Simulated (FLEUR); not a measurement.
# ErP: which magnetic order is lowest, part 3 of 3

Does ErP prefer parallel or opposed moments?

FLEUR MaX-R8.1; PBE with U = 6.7 eV, J = 0.7 eV on Er f; all-electron FLAPW, Dirac cores, scalar-relativistic bands.

So far. Step 3 (Order 2, typed as antiferro q=(0,0,1/2) +-): It lies 0.140 meV a seeded atom under the first start, and its largest moment is 2.98 μB against 2.98 μB. Step 4 (Order 3, typed as antiferro q=(0,1/2,1/2) +-): It lies 0.272 meV a seeded atom over the first start, and its largest moment is 2.98 μB against 2.98 μB.

### 6. Spin–orbit coupling, moments along [001]

Level of this step: PBE with U = 6.7 eV, J = 0.7 eV on Er f; all-electron FLAPW, Dirac cores, scalar-relativistic bands with spin-orbit coupling (FLEUR).

Spin–orbit coupling ties the spins to the lattice and lets orbital moments form.

A new self-consistent run of the start antiferro q=(0,0,1/2) +-, with the moments along z. Here n_mmp_mat seeds f states of whole m by Hund's three rules. The k list default-1 (kpts.xml, not shown) is a Γ-centred 8×8×4 mesh.

Contents of inp.xml:

```
<?xml version="1.0" encoding="UTF-8" standalone="no"?>
<fleurInput fleurInputVersion="0.39">
   <comment>
      ErP
   </comment>
   <calculationSetup>
      <cutoffs Kmax="3.68" Gmax="11.0" GmaxXC="11.0" numbands="134"/>
      <scfLoop itmax="130" minDistance="0.0001" maxIterBroyd="15" imix="Anderson" alpha="0.05" precondParam="0.0" spinf="2.0" sdNocoIR="T"/>
      <coreElectrons ctail="T" frcor="F" kcrel="0" coretail_lmax="0"/>
      <xcFunctional name="pbe" relativisticCorrections="F"/>
      <magnetism jspins="2"/>
      <soc l_soc="T" theta="0.0" phi="0.0" spav="F"/>
      <expertModes spex="0" secvar="F"/>
      <geometryOptimization l_f="F" forcealpha="1.0" forcemix="BFGS" epsdisp="0.00001" epsforce="0.00001"/>
      <ldaU l_linMix="F" mixParam="0.05" spinf="1.0"/>
   </calculationSetup>
   <cell>
      <bzIntegration valenceElectrons="54.0" mode="hist" fermiSmearingEnergy="0.00293995">
         <kPointListSelection listName="default-1"/>
         <xi:include xmlns:xi="http://www.w3.org/2001/XInclude" href="kpts.xml"> </xi:include>
      </bzIntegration>
      <xi:include xmlns:xi="http://www.w3.org/2001/XInclude" href="sym.xml"> </xi:include>
      <bulkLattice scale="1.0">
         <bravaisMatrix>
            <row-1>    0.0000000000000000     5.2931794116418232     5.2931794116418232</row-1>
            <row-2>    5.2931794116418232     0.0000000000000000     5.2931794116418232</row-2>
            <row-3>   10.5863588232836463    10.5863588232836463     0.0000000000000000</row-3>
         </bravaisMatrix>
      </bulkLattice>
   </cell>
   <atomSpecies>
      <species name="Erbium (Er3.000" element="Er" atomicNumber="68">
         <mtSphere radius="2.8" gridPoints="925" logIncrement="0.014"/>
         <atomicCutoffs lmax="10" lnonsphr="8"/>
         <electronConfig flipSpins="F">
            <coreConfig>(1s1/2) (2s1/2) (2p1/2) (2p3/2) (3s1/2) (3p1/2) (3p3/2) (4s1/2) (3d3/2) (3d5/2) (4p1/2) (4p3/2) (4d3/2) (4d5/2)</coreConfig>
            <valenceConfig>(5s1/2) (5p1/2) (5p3/2) (6s1/2) (4f5/2) (4f7/2)</valenceConfig>
            <stateOccupation state="(4f5/2)" spinUp="3.0" spinDown="2.1428571428571"/>
            <stateOccupation state="(4f7/2)" spinUp="4.0" spinDown="2.8571428571429"/>
         </electronConfig>
         <energyParameters s="6" p="6" d="5" f="4"/>
         <ldaU l="3" U="6.7" J="0.7" l_amf="F"/>
         <lo type="SCLO" l="0" n="5" eDeriv="0"/>
         <lo type="SCLO" l="1" n="5" eDeriv="0"/>
      </species>
      <species name="Erbium (Er-3.000" element="Er" atomicNumber="68">
         <mtSphere radius="2.8" gridPoints="925" logIncrement="0.014"/>
         <atomicCutoffs lmax="10" lnonsphr="8"/>
         <electronConfig flipSpins="F">
            <coreConfig>(1s1/2) (2s1/2) (2p1/2) (2p3/2) (3s1/2) (3p1/2) (3p3/2) (4s1/2) (3d3/2) (3d5/2) (4p1/2) (4p3/2) (4d3/2) (4d5/2)</coreConfig>
            <valenceConfig>(5s1/2) (5p1/2) (5p3/2) (6s1/2) (4f5/2) (4f7/2)</valenceConfig>
            <stateOccupation state="(4f5/2)" spinUp="2.1428571428571" spinDown="3.0"/>
            <stateOccupation state="(4f7/2)" spinUp="2.8571428571429" spinDown="4.0"/>
         </electronConfig>
         <energyParameters s="6" p="6" d="5" f="4"/>
         <ldaU l="3" U="6.7" J="0.7" l_amf="F"/>
         <lo type="SCLO" l="0" n="5" eDeriv="0"/>
         <lo type="SCLO" l="1" n="5" eDeriv="0"/>
      </species>
      <species name="Phosphorous (P)" element="P" atomicNumber="15">
         <mtSphere radius="2.04" gridPoints="675" logIncrement="0.017"/>
         <atomicCutoffs lmax="8" lnonsphr="6"/>
         <electronConfig flipSpins="F">
            <coreConfig>(1s1/2) (2s1/2) (2p1/2) (2p3/2)</coreConfig>
            <valenceConfig>(3s1/2) (3p1/2) (3p3/2)</valenceConfig>
            <stateOccupation state="(3p1/2)" spinUp="0.500000" spinDown="0.500000"/>
            <stateOccupation state="(3p3/2)" spinUp="1.000000" spinDown="1.000000"/>
         </electronConfig>
         <energyParameters s="3" p="3" d="3" f="4"/>
      </species>
   </atomSpecies>
   <atomGroups>
      <atomGroup species="Erbium (Er3.000">
         <relPos label="                   1">.0000000000 .0000000000 .0000000000</relPos>
         <force calculate="T" relaxXYZ="TTT"/>
      </atomGroup>
      <atomGroup species="Erbium (Er-3.000">
         <relPos label="                   2">.0000000000 .0000000000 1.000/2.000</relPos>
         <force calculate="T" relaxXYZ="TTT"/>
      </atomGroup>
      <atomGroup species="Phosphorous (P)">
         <relPos label="                   3">1.000/2.000 1.000/2.000 1.000/4.000</relPos>
         <relPos label="                   4">1.000/2.000 1.000/2.000 -1.000/4.000</relPos>
         <force calculate="T" relaxXYZ="TTT"/>
      </atomGroup>
   </atomGroups>
   <output dos="F" band="F" slice="F">
      <bandDOS minEnergy="-.5*Htr" maxEnergy="0.5*Htr" sigma="0.015" storeEVData="T"/>
      <plotting iplot="0" polar="F">
         <plot TwoD="T" vec1="  1.0  0.0  0.0" vec2="  0.0  1.0  0.0" vec3="  0.0  0.0  1.0" zero="  0.0  0.0  0.0" file="plot"/>
      </plotting>
      <moessbauerParams electricFieldGradient="F" isomerShift="F" coreHyperfine="F" valenceHyperfine="F"/>
   </output>
</fleurInput>
```

Contents of crystal.txt:

```
ErP
&input film=F cartesian=F /
0.00000000000  2.80102991790  2.80102991790
2.80102991790  0.00000000000  2.80102991790
5.60205983580  5.60205983580  0.00000000000
1.8897261246
1.0 1.0 1.0

4
68 0.00000000000  0.00000000000  0.00000000000 : 3.000
68 0.00000000000  0.00000000000  0.50000000000 : -3.000
15 0.50000000000  0.50000000000  0.25000000000
15 0.50000000000  0.50000000000  0.75000000000

&soc 0.0000000 0.0000000 /
&kpt div1=8 div2=8 div3=4 gamma=T /
```

Launch:

```
> OMP_NUM_THREADS=1 inpgen -f crystal.txt > inpgen.log  # inp.xml is then edited as shown
> OMP_NUM_THREADS=1 mpirun -n 4 fleur_MPI > fleur.log
```

The program printed:

```text
[banner, memory and clock lines left out]
Welcome to FLEUR        (www.flapw.de)
      MaX-Release 8.1          (www.max-centre.eu)

 ========== k-point set info ==========
 Selected k-point list: default-1
 k-point list type: mesh
 8 x 8 x 4
 Number of k points: 132

 [... set-up left out ...]
 Iteration:     1   Distance:      42.55992114 me/bohr^3
 Iteration:     2   Distance:      31.01506774 me/bohr^3
 Iteration:     3   Distance:      29.40876341 me/bohr^3
 Iteration:     4   Distance:      24.26831464 me/bohr^3
 Iteration:     5   Distance:      26.19870714 me/bohr^3
 Iteration:     6   Distance:      18.72818553 me/bohr^3
 Iteration:     7   Distance:       4.00566519 me/bohr^3
 Iteration:     8   Distance:       3.57552938 me/bohr^3
[... lines left out ...]
[... 26 iterations left out ...]
[... lines left out ...]
 Iteration:    41   Distance:       0.00019913 me/bohr^3
 Iteration:    42   Distance:       0.00019053 me/bohr^3
 Iteration:    43   Distance:       0.00019058 me/bohr^3
 Iteration:    44   Distance:       0.00019042 me/bohr^3
 Iteration:    45   Distance:       0.00019546 me/bohr^3
 Iteration:    46   Distance:       0.00019477 me/bohr^3

--- out.xml (last complete iteration) ---
<iteration numberForCurrentRun="   45" overallNumber="   45">
         [... left out ...]
         <bandgap value="0.1248615307" units="eV"/>
         <sumValenceSingleParticleEnergies value="-10.6428869869" units="Htr"/>
         <FermiEnergy value="0.2861050464" units="Htr"/>
         [... left out ...]
         <magneticMomentsInMTSpheres units="muBohr">
            <globalMagMoment atomType="1" vec="0.00000   0.00000   3.01669"/>
            <globalMagMoment atomType="2" vec="0.00000   0.00000  -3.01669"/>
            <globalMagMoment atomType="3" vec="0.00000   0.00000   0.00000"/>
         </magneticMomentsInMTSpheres>
         <orbitalMomentsInMTSpheres units="muBohr">
            <globalMagMoment atomType="1" vec="-0.00013  -0.00013   5.93311"/>
            <globalMagMoment atomType="2" vec="0.00013   0.00013  -5.93311"/>
            <globalMagMoment atomType="3" vec="0.00000   0.00000   0.00000"/>
         </orbitalMomentsInMTSpheres>
         [... left out ...]
         <totalEnergy value="   -26884.0175219836" units="Htr">
            <sumOfEigenvalues value="   -16446.4720167267">
               <coreElectrons value="-16435.8291297398"/>
               <valenceElectrons value="-10.6428869869"/>
            </sumOfEigenvalues>
         [... left out ...]
            <freeEnergy value="-26884.0178232869"/>
            <extrapolationTo0K value="-26884.0176726353"/>
         </totalEnergy>
         [... left out ...]
         <ldaUDensityMatrixConvergence>
            <distance spin="1" distance="0.000021"/>
            <distance spin="2" distance="0.000021"/>
         </ldaUDensityMatrixConvergence>
         <densityConvergence units="me/bohr^3">
            <chargeDensity spin="1" distance="0.0001354950"/>
            <chargeDensity spin="2" distance="0.0001353159"/>
            <overallChargeDensity distance="0.0001954609"/>
            <spinDensity distance="0.0001874397"/>
         </densityConvergence>
      </iteration>
```

Wall time 21 min (4 MPI ranks of Arm Neoverse V2, shared host); peak memory 1.2 GiB.

The run was cut off at its time limit.

After 46 cycles the density distance stands at 1.9e-4 me/bohr³, above the threshold of 0.0001.

### 7. Results

```yaml
lowest_state_found: antiferromagnetic (typed antiferro q=(0,0,1/2) +-)
largest_site_spin_moment: 2.98 μB
next_finished_state: ferromagnetic, 0.140 meV a seeded atom higher
```

**Reading.** The lowest state found is antiferromagnetic, reached from the start antiferro q=(0,0,1/2) +-, with moments up to 2.98 μB. The two lowest states lie so close that the mesh, the functional or spin–orbit coupling could swap them. The self-consistent run with spin–orbit coupling gave no result. This is the lowest of 3 finished starts, no proof of the ground state. Open f shells have many stationary orbital fillings, so the state need not be the lowest, and spin-only moments miss the orbital part.

[Logs and program files are shortened in this print: banners, set-up blocks, solver, clock and traceback lines can be left out without a mark of their own.]

[Logs are printed without paths, hosts, clocks, repeated set-up lines and the standing remarks that a program may print on its own settings, such as how far it seeks lower states.]

[Hosts, paths, dates, database ids (printed as entryN), source tags and the programs' standing remarks are cut or masked in the printed files.]

[Where a cell is said to come from a database of computed structures, the database is the Materials Project.]
